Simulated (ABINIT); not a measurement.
# HgS (Cinnabar): a self-consistent loop beyond G0W0, cycle by cycle, part 3 of 3

Aim: iterate the self-energy on HgS (Cinnabar) and follow the gap from cycle to cycle.

ABINIT 10.8.3; PBE and many-body steps on it, plane waves. Known limits of the many-body steps: not at the basis limit; no spin-orbit coupling; coarse k mesh.

So far. Step 8 (evGW0, cycle 4): Against the cycle before, the gap moves by −0.002 eV. Step 11 (evGW, cycle 1): Against G0W0 in ABINIT (3×3×2 mesh, 303 bands, screening to 130.6 eV, Godby-Needs plasmon pole), the gap moves by +0.240 eV.

## 13. Screening, 3×3×2 mesh, 303 bands, screening to 130.6 eV

This step: RPA screening on PBE from quasiparticle energies, plane waves, norm-conserving pseudopotentials.

Contents of run.abi:

```
acell 3*1.0 Angstrom
rprim 
  4.145000000008 -0.000000000002 0.000000000000
  -2.072500000002 3.589675298694 0.000000000000
  0.000000000000 0.000000000000 9.496000000000
ntypat 2
znucl 80 16
natom 6
typat 1 1 1 2 2 2
xred 
  0.719800000000 0.000000000000 0.666666666667
  0.000000000000 0.719800000000 0.333333333333
  0.280200000000 0.280200000000 0.000000000000
  0.488900000000 0.000000000000 0.166666666667
  0.000000000000 0.488900000000 0.833333333333
  0.511100000000 0.511100000000 0.500000000000
pp_dirpath "pseudos"
pseudos "Hg.upf, S.upf"
ecut 29
ngkpt 3 3 2
nshiftk 1
shiftk 0 0 0
kptopt 1
chksymbreak 0
istwfk *1
occopt 1
irdwfk 1
optdriver 3
nband 303
ecuteps 4.8
inclvkb 2
awtr 1
symchi 1
irdqps 1
gwcalctyp 10
nqptdm 5
qptdm 
  0.3333333333 0.0000000000 0.0000000000
  0.3333333333 0.3333333333 0.0000000000
  0.0000000000 0.0000000000 0.5000000000
  0.3333333333 0.0000000000 0.5000000000
  0.3333333333 0.3333333333 0.5000000000
indata_prefix "in"
outdata_prefix "out"
tmpdata_prefix "tmp"
```

Contents of mrgscr.stdin:

```
2
merged
q0_SCR
out_SCR
1
```

The run is started by

```sh
> OMP_NUM_THREADS=1 mpirun -n 16 abinit run.abi > log; mrgscr < mrgscr.stdin
```

Log:

```text
.Version 10.8.3 of ABINIT. v10.8.2 released Aug 2026.

 Symmetries : space group P3_2 2 1 (#154); Bravais hP (primitive hexag.)
[... echo of the input left out ...]
== DATASET  1 ==================================================================
-   mpi_nproc: 16, omp_nthreads: 1 (-1 if OMP is not activated)

--- !DatasetInfo
iteration_state: {dtset: 1, }
dimensions: {natom: 6, nkpt: 6, mband: 303, nsppol: 1, nspinor: 1, nspden: 1, mpw: 7195, }
cutoff_energies: {ecut:  29.0, pawecutdg:  -1.0, }
[...]
q-point number  1        q = ( 0.333333, 0.000000, 0.000000) [r.l.u.]
--------------------------------------------------------------------------------
[... chi0 elements left out ...]
  Average fulfillment of the sum rule on Im[epsilon] for q-point    2 :     84.72  [%]

--------------------------------------------------------------------------------
  q-point number  2        q = ( 0.333333, 0.333333, 0.000000) [r.l.u.]
--------------------------------------------------------------------------------
[... chi0 elements left out ...]
  Average fulfillment of the sum rule on Im[epsilon] for q-point    3 :     82.15  [%]

 [... 3 further q-points ...]
```

Run time: 3.8 min. Hardware: 16 MPI ranks of Arm Neoverse N1, shared host; peak memory 6 GiB.

This step gave:

```yaml
plasma_frequency: 27.59 eV
plane_waves_in_the_screening_matrix: 473
```

This screening reads the quasiparticle levels of the cycle before.

## 14. evGW, cycle 2

This step: evGW on PBE, plane waves, norm-conserving pseudopotentials.

Edit run.abi of step 13 so:

```diff
@@ -27,12 +27,10 @@
 irdwfk 1
-optdriver 3
+optdriver 4
 nband 303
-ecuteps 4.8
-inclvkb 2
-awtr 1
-symchi 1
-irdqps 1
 gwcalctyp 10
-nqptdm 5
-qptdm 
+ecutsigx 29
+symsigma 1
+nkptgw 6
+kptgw 
+  0.0000000000 0.0000000000 0.0000000000
   0.3333333333 0.0000000000 0.0000000000
@@ -42,2 +40,13 @@
   0.3333333333 0.3333333333 0.5000000000
+bdgw 
+  16 51
+  16 51
+  16 51
+  16 51
+  16 51
+  16 51
+ecuteps 4.8
+irdscr 1
+ppmodel 1
+irdqps 1
 indata_prefix "in"
```

The run is started by

```sh
> OMP_NUM_THREADS=1 mpirun -n 16 abinit run.abi > log
```

Log:

```text
.Version 10.8.3 of ABINIT. v10.8.2 released Aug 2026.

 Symmetries : space group P3_2 2 1 (#154); Bravais hP (primitive hexag.)
[... echo of the input left out ...]
== DATASET  1 ==================================================================
-   mpi_nproc: 16, omp_nthreads: 1 (-1 if OMP is not activated)

--- !DatasetInfo
iteration_state: {dtset: 1, }
dimensions: {natom: 6, nkpt: 6, mband: 303, nsppol: 1, nspinor: 1, nspden: 1, mpw: 7195, }
cutoff_energies: {ecut:  29.0, pawecutdg:  -1.0, }
[...]
.  kptgw no:  4; Maximum DeltaE = (   0.005   0.000) for band index:  8
.  kptgw no:  5; Maximum DeltaE = (  -0.000   0.002) for band index: 12
.  kptgw no:  6; Maximum DeltaE = (   0.006  -0.001) for band index: 10

== END DATASET(S) ==============================================================
================================================================================

 -outvars: echo values of variables after computation  --------
           etotal      0.0000000000E+00
            nband         303
             nkpt           6
          spgroup         154
 [... the other variables as echoed above ...]

 Calculation completed.
```

Wall time 14 min (16 MPI ranks); peak memory 11 GiB.

Numbers from this step:

- quasiparticle gap on the mesh: 2.552 eV
- gap of the density functional on the mesh: 1.441 eV
- k of the valence top: 0, 0, 0
- k of the conduction bottom: 0, 0, 0
- least direct quasiparticle gap on the computed points: 2.552 eV

Against the cycle before, the gap moves by +0.007 eV.

## 15. Side by side

Times are wall times on 16 MPI ranks of Arm Neoverse N1, shared host. The host was busy with other work, so they are no guide to cost. A run's time includes the screening step that it read.

```
           run   mesh  bands  screening cutoff (eV)  DFT gap (eV)  gap on the mesh (eV)  direct (eV)  ε∞ used    time
          G0W0  3×3×2    303                  130.6         1.441                 2.305        2.305     8.53   5 min
evGW0, cycle 1  3×3×2    303                  130.6         1.441                 2.524        2.524     8.53  18 min
evGW0, cycle 2  3×3×2    303                  130.6         1.441                 2.382        2.382     8.53  18 min
evGW0, cycle 3  3×3×2    303                  130.6         1.441                 2.401        2.401     8.53  18 min
evGW0, cycle 4  3×3×2    303                  130.6         1.441                 2.399        2.399     8.53  18 min
 evGW, cycle 1  3×3×2    303                  130.6         1.441                 2.545        2.545     7.19  18 min
 evGW, cycle 2  3×3×2    303                  130.6         1.441                 2.552        2.552     7.02  19 min
```

## 16. Results

```json
{
  "G0W0": "2.305 eV",
  "evGW0, cycle 1": "2.524 eV",
  "evGW0, cycle 2": "2.382 eV",
  "evGW0, cycle 3": "2.401 eV",
  "evGW0, cycle 4": "2.399 eV",
  "evGW, cycle 1": "2.545 eV",
  "evGW, cycle 2": "2.552 eV",
  "known limits": "not at the basis limit; no spin-orbit coupling; coarse k mesh"
}
```

What this shows: Only the bands that the input lists are updated; the others, empty or deep, keep the functional's energies or take a rigid shift. The evGW loop starts from the last levels of evGW0, so its cycles and time come on top of those. evGW0 ends at 2.40 eV, +0.09 eV from G0W0, after 4 cycles that took 54 min beside the first screening; the last moved the gap by 0.002 eV. evGW ends at 2.55 eV, +0.25 eV from G0W0, after 2 cycles that took 37 min beside the first screening; the last moved the gap by 0.007 eV. The first cycle of evGW0 takes the full correction, without the factor Z, so it overshoots the one-shot value. Bands and cutoff are finite, so the gap is not at the basis limit. The miss can reach some tenths of an eV and take either sign; the mesh is an error of its own. The 3×3×2 mesh is coarse for this cell, which bears on the long-range parts of exchange and screening. In the updated screening the q = 0 part is built from Kohn-Sham bands under a rigid shift, the other q from the quasiparticle levels. The many-body steps are scalar-relativistic: spin-orbit coupling is not in them.

[Paths, hosts, dates, memory and timing lines, banners, echoed tables and standing remarks are left out of the program output.]

[Logs are printed without paths, hosts, clocks, repeated set-up lines and the standing remarks that a program may print on its own settings, such as how far it seeks lower states.]

[Runs of the session that timed out or met a known fault of the program may be left out.]

[Hosts, paths, dates, database ids (printed as entryN), source tags and the programs' standing remarks are cut or masked in the printed files.]

[G0W0 gaps are taken among the corrected bands and points alone; a level outside them can change the order at an edge.]

[Where the unnamed code stands beside ABINIT at settings called matched, ABINIT's density can come from a denser mesh and the files from another edition; pairs whose starting gaps differed by over 0.03 eV were left out, so agreement reads better than it is.]
